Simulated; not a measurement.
## YN: band edges, effective masses and transport

Aim: where do the bands of YN have their extrema, how heavy are electrons and holes, and what Seebeck coefficient follows?

Main program and level: unnamed code; DFT PBE, scalar-relativistic, plane waves, PAW; PAW set soft_1.

**1. The starting structure**

The structure is cubic, space group Fm-3m (No. 225). Conventional cell: a = 4.877 Å, b = 4.877 Å, c = 4.877 Å, α = 90.00°, β = 90.00°, γ = 90.00°. Y has 6 N at 2.44 Å nearest. Nearest to N lie 6 Y at 2.44 Å. Farther neighbours and most contacts between anions are not listed.

**2. A first look on a coarse mesh**

A cheap first run: it tells metal from semiconductor and sets the mesh and the occupations of what follows.

input.yaml

```yaml
crystal:
  lattice:
    - [0.0, 2.4385, 2.4385]
    - [2.4385, 0.0, 2.4385]
    - [2.4385, 2.4385, 0.0]
  atoms:
    - { symbol: "Y", position: [0.0, 0.0, 0.0] }
    - { symbol: "N", position: [0.5, 0.5, 0.5] }
kpoints:
  mp_grid: { grid: [6, 6, 6] }
hamiltonian:
  xc: pbe
  pseudopotentials: { kind: paw, paw: { folder: soft_1 } }
scf:
  occupations: { method: gaussian, width: 0.05 }
output:
  forces: true
  stress: true
  eigenvalues: true
```

Launch:

```bash
> dft run input.yaml --threads 4 --pin off --max-ram 10240MiB --backend cpu --events-out ev --progress --plain --runs-dir out
```

Numbers of over 12 decimals in the logs are rounded to 6 here.

The log of the run:

```text
Engine: dft, aarch64-unknown-linux-gnu
Pseudopotentials: kind: paw
Pseudopotential: Y, paw, valence charge 11, recommended cutoff 420 eV (normal), soft_1/Y.paw
Pseudopotential: N, paw, valence charge 5, recommended cutoff 420 eV (normal), soft_1/N.paw
Functional definition: PBE
  parameter kappa = 0.804
  parameter beta = 0.066725
  exchange = pbe_x(kappa = kappa, mu = beta*pi^2/3)
  correlation = pbe_c(beta = beta)
Crystal: 2 atoms, lattice volume = 29.000 Å³
Basis set: ecut = 420 eV, 537 PW (Γ), exchange–correlation on 48×48×48 points (8 copies of the dense FFT grid, shifted against one another)
Bands: 12, of which v1, the nominal top of the filled ones, is band 8 counted from 1 (7 counted from 0)
Symmetry: 48 space group operations
Space group: Fm-3m (ITA 225), of the structure as read, at distance tolerance 3.1e-5 Å
k-points: 16 of 216
Non-local potential: Y, projectors of the file, l = 0: 3, l = 1: 2, l = 2: 2, l = 3: 1
Non-local potential: N, projectors of the file, l = 0: 2, l = 1: 2, l = 2: 1
PAW form: soft (Blöchl's): semilocal exchange-correlation on the pseudo side does not see the compensation charge
PAW one-centre angular grid: Y, 590 points (default); XC on 64 Gauss nodes
PAW one-centre angular grid: N, 110 points (default); XC on 64 Gauss nodes
Initial density: superposition of atomic densities (chi_scale 0.1, normalization cell, long waves kept (reshape's long-wave potential 0.00 eV rms))
Initial wavefunctions: pseudopotential atomic-orbital guess
Functional: x = pbe(κ = 0.804, μ = 0.219515), c = pbe(β = 0.066725)
SCF iter   1: F=—  HF=-4236.232433 eV  |F-HF|=—  |Δ(HF+E_count)|=         —  Δρ=4.93e-2  dr2=9.75e-1  ethr=3.10e-3  ⟨swp⟩=5.2  Hψ=998  notcnv=0
preconditioner: auto → none  [insulator: Δε(μ)=0.832 eV  Ē_g=17.230 eV  σ=0.050 eV  W_gap=1.00  n_scr=8 (ndim 8)  ℏωp=25.8 eV  f_vac=0.000  D(μ)=0.00/eV (n_scr^D=0)  ε∞_Penn≈3.2]
SCF iter   2: F=—  HF=-4236.087105 eV  |F-HF|=—  |Δ(HF+E_count)|=   1.45e-1  Δρ=1.99e-2  dr2=1.03e-1  ethr=3.10e-3  ⟨swp⟩=2.1  Hψ=389  notcnv=0
SCF iter   3: F=—  HF=-4236.088844 eV  |F-HF|=—  |Δ(HF+E_count)|=   1.74e-3  Δρ=4.00e-3  dr2=3.79e-3  ethr=6.43e-4  ⟨swp⟩=2.0  Hψ=247  notcnv=0
SCF iter   4: F=—  HF=-4236.089320 eV  |F-HF|=—  |Δ(HF+E_count)|=   4.76e-4  Δρ=3.85e-4  dr2=3.36e-5  ethr=2.37e-5  ⟨swp⟩=1.8  Hψ=228  notcnv=0
SCF iter   5: F=—  HF=-4236.089320 eV  |F-HF|=—  |Δ(HF+E_count)|=   6.07e-7  Δρ=1.09e-4  dr2=4.00e-6  ethr=2.10e-7  ⟨swp⟩=2.8  Hψ=304  notcnv=0
SCF iter   6: F=—  HF=-4236.089320 eV  |F-HF|=—  |Δ(HF+E_count)|=   5.61e-7  Δρ=4.51e-5  dr2=7.29e-7  ethr=2.50e-8  ⟨swp⟩=1.8  Hψ=215  notcnv=0
SCF iter   7: F=-4236.089319 eV  HF=-4236.089319 eV  |F-HF|=1.14e-8  |Δ(HF+E_count)|=   1.45e-7  Δρ=6.33e-6  dr2=1.33e-8  ethr=6.25e-10  ⟨swp⟩=3.1  Hψ=672  notcnv=0
SCF 1 converged in 7 iterations: F = -4236.089319 eV  dr2 = 1.33e-8
  greatest PAW one-centre occupation: 0.993 electrons in one spin orbital (limit 2), on the Y atom at site 0 (counted from 0), in its partial waves of l = 0
SCF converged after 7 iterations
Free energy (F): -4236.089319 eV
Harris-Foulkes:  -4236.089319 eV  (|F-HF|=1.14e-8)
Internal energy: -4236.089260 eV  (E = F + TS)
E sigma→0 (E₀):  -4236.089290 eV
Entropy (-TS):   -0.000059 eV (-0.030 meV/atom)
Fermi energy:    12.219533 eV
--- Per-component energies (eV) ---
  E_band       = -47.264148
  E_kinetic    = 446.873295
  E_local      = -576.269084  (includes V_loc(G=0)·N_el)
  E_nonlocal   = 60.445614
  E_hartree    = 181.595423
  E_xc         = -240.728461
  E_vxc        = -284.317702  (∫ρ·V_xc dr)
  E_paw        = -2942.836583  (= ΣΔE_a)
  E_vpaw       = -57.188794  (= ΣTr[D̂ρ^β])
  E_aug_tail   = 0.000835  (compensation charges beyond the density's cutoff)
  E_ewald      = -1165.170300
  E_smearing   = -0.000059  (= −TS)
  E_closure    = -0.000000  (closes the sum)
  Σ components = -4236.089319   (vs F -4236.089319, Δ=0.00e0)
--- Forces (eV/Å), atoms counted from 1 ---
  atom   1  Y     -0.00000000     0.00000000    -0.00000000
  atom   2  N      0.00000000    -0.00000000    -0.00000000
  max |Σ_I F_I| component: 9.99e-30 eV/Å
--- Stress (GPa, compression-positive) ---
        3.131135      -0.000000      -0.000000
        0.000000       3.131135      -0.000000
        0.000000       0.000000       3.131135
  P = ⅓ Tr σ = 3.1311 GPa (31.311 kbar)
--- Band table (eV; the first three rows and the last of 16) ---
  k-point 0: bands = [... 4 lower, -0.7711, 12.1391, 12.1391, 12.1391, 15.2761, 15.2761, 15.2761, 16.3658]
  k-point 1: bands = [... 4 lower, -0.3172, 10.7214, 11.3388, 11.3388, 15.4795, 15.9240, 15.9240, 17.7313]
  k-point 2: bands = [... 4 lower, 0.5596, 8.8358, 10.2747, 10.2747, 16.4173, 17.4600, 17.4600, 19.4095]
  k-point 15: bands = [... 4 lower, 0.0096, 10.3680, 10.5748, 10.7870, 14.5403, 17.8305, 19.4334, 20.1060]
```

It took 0.64 s on 4 threads of Arm Neoverse V2, shared host; peak memory 0.23 GiB; 0.98 s of CPU time.

In the SCF lines HF is the Harris–Foulkes energy and dr2 the Hartree energy of the density residual, in eV; the loop may stop once dr2 is under the threshold and the program's other checks hold. Hψ counts applications of the Hamiltonian.

A gap read on the k-mesh alone can miss the band edges.

Numbers from this step:

```yaml
free_energy: -4236.0893 eV
pressure: 3.131 GPa
energy_per_atom: -2118.0446 eV
volume_per_atom: 14.50 Å³/atom
vbm_k: 0, 0, 0
cbm_k: 0, -0.5, -0.5
gap_on_the_ground_state_mesh: 0.1608 eV
direct_gap_on_the_ground_state_mesh: 0.5455 eV
```

The cell starts compressed (3.1 GPa), and the mesh shows a gap of 0.16 eV.

**3. The cell as tabulated**

The cell keeps its given size, so that the results do not carry the functional's error in volume. Symmetry or small forces leave the ions in place.

input.yaml, the sections that differ from step 2:

```yaml
kpoints:
  mp_grid: { grid: [12, 12, 12] }
scf:
  occupations: { method: gaussian, width: 0.01 }
output:
  forces: true
  stress: true
  eigenvalues: true
  populations: true
# crystal, hamiltonian: as in step 2
```

The log of the run:

```text
[...]
Crystal: 2 atoms, lattice volume = 29.000 Å³
Basis set: ecut = 420 eV, 537 PW (Γ), exchange–correlation on 48×48×48 points (8 copies of the dense FFT grid, shifted against one another)
Bands: 12, of which v1, the nominal top of the filled ones, is band 8 counted from 1 (7 counted from 0)
Symmetry: 48 space group operations
[...]
k-points: 72 of 1728
[...]
SCF iter   1: F=—  HF=-4236.236290 eV  |F-HF|=—  |Δ(HF+E_count)|=         —  Δρ=4.90e-2  dr2=9.58e-1  ethr=3.10e-3  ⟨swp⟩=5.7  Hψ=4541  notcnv=0
[...]
SCF iter   7: F=-4236.098589 eV  HF=-4236.098589 eV  |F-HF|=8.07e-9  |Δ(HF+E_count)|=   1.10e-7  Δρ=5.30e-6  dr2=9.45e-9  ethr=6.25e-10  ⟨swp⟩=3.0  Hψ=3009  notcnv=0
SCF 1 converged in 7 iterations: F = -4236.098589 eV  dr2 = 9.45e-9
[...]
SCF converged after 7 iterations
Free energy (F): -4236.098589 eV
[...]
Internal energy: -4236.098589 eV  (E = F + TS)
E sigma→0 (E₀):  -4236.098589 eV
Fermi energy:    12.211566 eV
[...]
--- Stress (GPa, compression-positive) ---
        2.950724       0.000000       0.000000
       -0.000000       2.950724       0.000000
       -0.000000       0.000000       2.950724
  P = ⅓ Tr σ = 2.9507 GPa (29.507 kbar)
--- Band table (eV; the first three rows and the last of 72) ---
  k-point 0: bands = [... 4 lower, -0.7859, 12.1229, 12.1229, 12.1229, 15.2776, 15.2776, 15.2776, 16.3591]
  k-point 1: bands = [... 4 lower, -0.6623, 11.6695, 11.8756, 11.8756, 15.3360, 15.4520, 15.4520, 16.7712]
  k-point 2: bands = [... 4 lower, -0.3320, 10.7094, 11.3254, 11.3254, 15.4787, 15.9252, 15.9252, 17.7224]
  k-point 71: bands = [... 4 lower, 0.1263, 9.9620, 10.5865, 10.5865, 16.1461, 16.1461, 19.4962, 20.1128]
--- Löwdin populations: 2 sites ---
  site symbol       q [e]
     0      Y     10.2087
     1      N      5.7424
  spilling = 0.003062 (of n_electrons = 16.000000)
```

Run time: 0.48 s. Hardware: 4 threads; peak memory 0.26 GiB; 1.5 s of CPU time.

Numbers from this step:

```yaml
free_energy: -4236.0986 eV
pressure: 2.951 GPa
energy_per_atom: -2118.0493 eV
gap_on_the_ground_state_mesh: 0.1774 eV
direct_gap_on_the_ground_state_mesh: 0.5606 eV
```

For the gap on the ground-state mesh, step 2 gave 0.161 eV; this run, with k-mesh 12×12×12 and smearing width 0.01 eV, gives 0.177 eV.

**4. Band mesh and path**

Transport needs the bands over the whole zone. They are solved at fixed density on 18×18×18 points, with empty bands.

input.yaml, the sections that differ from step 3:

```yaml
kpoints:
  mp_grid: { grid: [12, 12, 12] }
  band_path:
    path:
      - [[0.0, 0.0, 0.0], [0.5, 0.0, 0.5], [0.625, 0.25, 0.625]]
      - [[0.375, 0.375, 0.75], [0.0, 0.0, 0.0], [0.5, 0.5, 0.5], [0.5, 0.25, 0.75], [0.5, 0.0, 0.5]]
    npoints: 8
scf:
  occupations: { method: gaussian, width: 0.01 }
  n_extra_bands: 8
output:
  eigenvalues: true
  boltztrap: { nscf_kmesh: [18, 18, 18] }
checkpoint:
  read: start.run
  write: ck
  compress: false
  write_wavefunctions: false
  write_every: 100000
# crystal, hamiltonian: as in step 3
```

The log of the run:

```text
Warning: checkpoint.read: basis.xc_grid differs: saved 2, current 1 (points along each axis for each point of the dense box; where the key is left out runs that use forces, runs that use the stress, dielectric runs by a finite field, finite-displacement phonons, runs of phonons.displacement_patterns under a GGA or a meta-GGA, phonons by method: dfpt, dielectric runs by the response, runs on support functions, runs on [...]
[...]
Crystal: 2 atoms, lattice volume = 29.000 Å³
Basis set: ecut = 420 eV, 537 PW (Γ)
Bands: 16, of which v1, the nominal top of the filled ones, is band 8 counted from 1 (7 counted from 0)
Symmetry: 48 space group operations
[...]
k-points: 72 of 1728
[...]
iter 1 solved again at ethr=5.54e-8 eV; its pass at ethr=3.10e-3 eV (dr2=8.86e-6 eV) is discarded
[...]
SCF iter   6: F=-4236.098588 eV  HF=-4236.098588 eV  |F-HF|=1.82e-12  |Δ(HF+E_count)|=  9.09e-13  Δρ=5.52e-10  dr2=2.22e-17  ethr=1.00e-12  ⟨swp⟩=1.0  Hψ=2592  notcnv=0
SCF 1 converged in 6 iterations: F = -4236.098588 eV  dr2 = 2.22e-17
[...]
NSCF: frozen V_eff on 50 k-points
[...]
SCF converged after 6 iterations
Free energy (F): -4236.098588 eV
[...]
Internal energy: -4236.098588 eV  (E = F + TS)
E sigma→0 (E₀):  -4236.098588 eV
Fermi energy:    12.211539 eV
[...]
--- Band table (eV; the first three rows and the last of 72) ---
  k-point 0: bands = [... 4 lower, -0.7860, 12.1228, 12.1228, 12.1228, 15.2776, 15.2776, 15.2776, 16.3591, ... 4 higher]
  k-point 1: bands = [... 4 lower, -0.6623, 11.6695, 11.8755, 11.8755, 15.3360, 15.4520, 15.4520, 16.7712, ... 4 higher]
  k-point 2: bands = [... 4 lower, -0.3320, 10.7094, 11.3253, 11.3253, 15.4787, 15.9252, 15.9252, 17.7224, ... 4 higher]
  k-point 71: bands = [... 4 lower, 0.1262, 9.9619, 10.5864, 10.5864, 16.1461, 16.1461, 19.4962, 20.1128, ... 4 higher]
```

It took 1.1 s on 4 threads; peak memory 0.22 GiB; 3.7 s of CPU time.

This step gave:

```
gap on the ground-state mesh        : 0.1775 eV
direct gap on the ground-state mesh : 0.5607 eV
```

Electronic bands along the path, in eV, zero at the Fermi level of the run; v1 is the highest filled band, c1 the lowest empty one:

| point | v3 | v2 | v1 | c1 | c2 | c3 | c4 |
| --- | --- | --- | --- | --- | --- | --- | --- |
| Γ | -0.09 | -0.09 | -0.09 | 3.07 | 3.07 | 3.07 | 4.15 |
| halfway | -2.72 | -0.59 | -0.59 | 1.25 | 5.53 | 5.84 | 5.85 |
| X | -1.57 | -0.47 | -0.47 | 0.09 | 6.82 | 7.21 | 7.89 |
| halfway | -1.60 | -1.27 | -0.78 | 0.95 | 7.26 | 7.37 | 7.46 |
| U | -2.28 | -1.67 | -1.41 | 2.38 | 6.21 | 7.01 | 7.70 |
| jump to K | -2.28 | -1.67 | -1.41 | 2.38 | 6.21 | 7.01 | 7.70 |
| halfway | -2.96 | -1.91 | -1.21 | 3.68 | 4.30 | 5.69 | 6.03 |
| Γ | -0.09 | -0.09 | -0.09 | 3.07 | 3.07 | 3.07 | 4.15 |
| halfway | -2.52 | -1.47 | -1.47 | 3.60 | 4.42 | 4.42 | 6.53 |
| L | -4.17 | -2.36 | -2.36 | 5.65 | 6.33 | 6.33 | 6.68 |
| halfway | -3.29 | -1.96 | -1.95 | 4.45 | 4.77 | 6.84 | 8.06 |
| W | -2.25 | -1.62 | -1.62 | 3.94 | 3.94 | 7.29 | 7.90 |
| halfway | -1.63 | -1.44 | -1.25 | 1.60 | 6.41 | 7.16 | 7.89 |
| X | -1.57 | -0.47 | -0.47 | 0.09 | 6.82 | 7.21 | 7.89 |

The electronic bands as a text plot (rows in eV, shown from -4.2 to 5.1 only):

```
    4.9 |+   +              ++++ ++++ ++ ++  ++      ++
    4.5 | +++                        +  +   +  +      ++   +
    4.1 |+ ++                 +++  ++ ++     ++        ++++
    3.7 |                  +    +++        ++
    3.3 | +                      +++++  ++++               +
    2.9 |++                        ++++++
    2.6 |  ++             +                                 +
    2.2 |
    1.8 |    +           +
    1.4 |     ++        +                                    +
    1.0 |              +                                      +
    0.6 |       ++                                             +
    0.3 |         +++++                                         +
   -0.1 |**                          ****
   -0.5 | *************            ***  ***                     *
   -0.9 |             ***        ****    ***                  **
   -1.3 |              * **     *  **       *                *
   -1.7 |  **      ************* **        * **        **********
   -2.1 |         *      *  *****              *    ***    **
   -2.4 |    *            *      **         *   ****    ***
   -2.8 |     ****         *    *                      *
   -3.2 |                   ****             **       *
   -3.6 |                                      *     *
   -4.0 |                                       *****
         Γ           X  U|K            Γ         L        W     X
```

The path shows an indirect gap of 0.18 eV (valence top at Γ, conduction bottom at X). The least direct gap is 0.56 eV.

**5. Effective masses**

Central differences along 13 directions give the curvature at each extremum. Two step lengths are used, which the caption names.

input.yaml, the sections that differ from step 4:

```yaml
kpoints:
  mp_grid: { grid: [12, 12, 12] }
output:
  eigenvalues: true
  eigenstates:
    kpoints:
      - [0.0, -0.5, -0.5]
      - [0.0, -0.496895205, -0.496895205]
      - [0.003104795, -0.5, -0.496895205]
      - [0.003104795, -0.496895205, -0.5]
      - [0.002195421, -0.497804579, -0.495609157]
      - [-0.002195421, -0.497804579, -0.5]
      - [0.002195421, -0.495609157, -0.497804579]
      - [-0.002195421, -0.5, -0.497804579]
      [... 151 more points cut here ...]
# crystal, hamiltonian, scf, checkpoint: as in step 4
```

The log of the run:

```text
[...]
Crystal: 2 atoms, lattice volume = 29.000 Å³
Basis set: ecut = 420 eV, 537 PW (Γ)
Bands: 16, of which v1, the nominal top of the filled ones, is band 8 counted from 1 (7 counted from 0)
Symmetry: 48 space group operations
[...]
k-points: 72 of 1728
[...]
SCF iter   6: F=-4236.098588 eV  HF=-4236.098588 eV  |F-HF|=1.82e-12  |Δ(HF+E_count)|=  9.09e-13  Δρ=5.52e-10  dr2=2.22e-17  ethr=1.00e-12  ⟨swp⟩=1.0  Hψ=2592  notcnv=0
SCF 1 converged in 6 iterations: F = -4236.098588 eV  dr2 = 2.22e-17
[...]
SCF converged after 6 iterations
Free energy (F): -4236.098588 eV
[...]
Internal energy: -4236.098588 eV  (E = F + TS)
E sigma→0 (E₀):  -4236.098588 eV
Fermi energy:    12.211539 eV
[...]
--- Band table (eV; the first three rows and the last of 72) ---
  k-point 0: bands = [... 4 lower, -0.7860, 12.1228, 12.1228, 12.1228, 15.2776, 15.2776, 15.2776, 16.3591, ... 4 higher]
  k-point 1: bands = [... 4 lower, -0.6623, 11.6695, 11.8755, 11.8755, 15.3360, 15.4520, 15.4520, 16.7712, ... 4 higher]
  k-point 2: bands = [... 4 lower, -0.3320, 10.7094, 11.3253, 11.3253, 15.4787, 15.9252, 15.9252, 17.7224, ... 4 higher]
  k-point 71: bands = [... 4 lower, 0.1262, 9.9619, 10.5864, 10.5864, 16.1461, 16.1461, 19.4962, 20.1128, ... 4 higher]
```

Wall time 0.92 s (4 threads); peak memory 0.26 GiB.

Numbers from this step:

- gap: 0.1775 eV
- least direct gap at the extrema: 0.5607 eV

Principal masses from central differences at 0.008 and 0.03 1/Å; none where several bands meet, where no mass tensor could be fitted or where the gap at the point is too small for a parabola. Band extrema:

| band | point | k1 | k2 | k3 | valleys in the zone | degeneracy | E - E_VBM (eV) | direct gap there (eV) | m1 (m_e) | m2 (m_e) | m3 (m_e) | DOS mass of one valley (m_e) | conductivity mass (m_e) | non-parabolicity (1/eV) |
| --- | --- | --- | --- | --- | --- | --- | --- | --- | --- | --- | --- | --- | --- | --- |
| conduction | X | 0 | -0.5 | -0.5 | 3 | 1 | 0.1775 | 0.5607 | 0.103 | 0.103 | 1.27 | 0.238 | 0.148 | 1.4 |
| valence | Γ | 0 | 0 | 0 | 1 | 3 | 0 | 3.155 | - | - | - | - | - | - |
| valence | X | 0 | -0.5 | -0.5 | 3 | 2 | -0.3832 | 0.5607 | - | - | - | - | - | - |

Cartesian directions of the cell. Directional masses, by row:

| band | point | branch from the edge | offset from the edge (eV) | m along 100 (m_e) | m along 010 (m_e) | m along 001 (m_e) | m along 110 (m_e) | m along 101 (m_e) | m along 011 (m_e) | m along 111 (m_e) |
| --- | --- | --- | --- | --- | --- | --- | --- | --- | --- | --- |
| conduction | X | 1 | 0 | 1.29 | 0.103 | 0.103 | 0.19 | 0.19 | 0.103 | 0.148 |
| valence | Γ | 1 | 0 | 1.02 | 1.02 | 1.02 | 1.02 | 1.02 | 1.02 | 0.486 |
| valence | Γ | 2 | 0 | 1.02 | 1.02 | 1.02 | 0.386 | 0.386 | 0.386 | 0.486 |
| valence | Γ | 3 | 0 | 0.166 | 0.166 | 0.166 | 0.226 | 0.226 | 0.226 | 0.257 |
| valence | X | 1 | 0 | 4.14 | 0.295 | 0.295 | 0.55 | 0.55 | 0.579 | 0.812 |
| valence | X | 2 | 0 | 4.14 | 0.127 | 0.127 | 0.247 | 0.247 | 0.105 | 0.156 |

The band alignment (eV, zero at the valence-band maximum):

|  | energy (eV) |
| --- | --- |
| conduction X | 0.18 |
| valence Γ | 0.00 |
| valence Γ | 0.00 |
| valence Γ | 0.00 |
| valence X | -0.38 |
| valence X | -0.38 |

The refined gap is 0.177 eV, within a few meV of the value on the ground-state mesh. The valence top is threefold here, which spin–orbit coupling would split.

(Part 1 of 2 ends here.)

[Launcher and loader lines and one remark on files are left out of these logs.]

[Logs are printed without paths, hosts, clocks, repeated set-up lines and the standing remarks that a program may print on its own settings, such as how far it seeks lower states.]

[Hosts, paths, dates, database ids (printed as entryN), source tags and the programs' standing remarks are cut or masked in the printed files.]
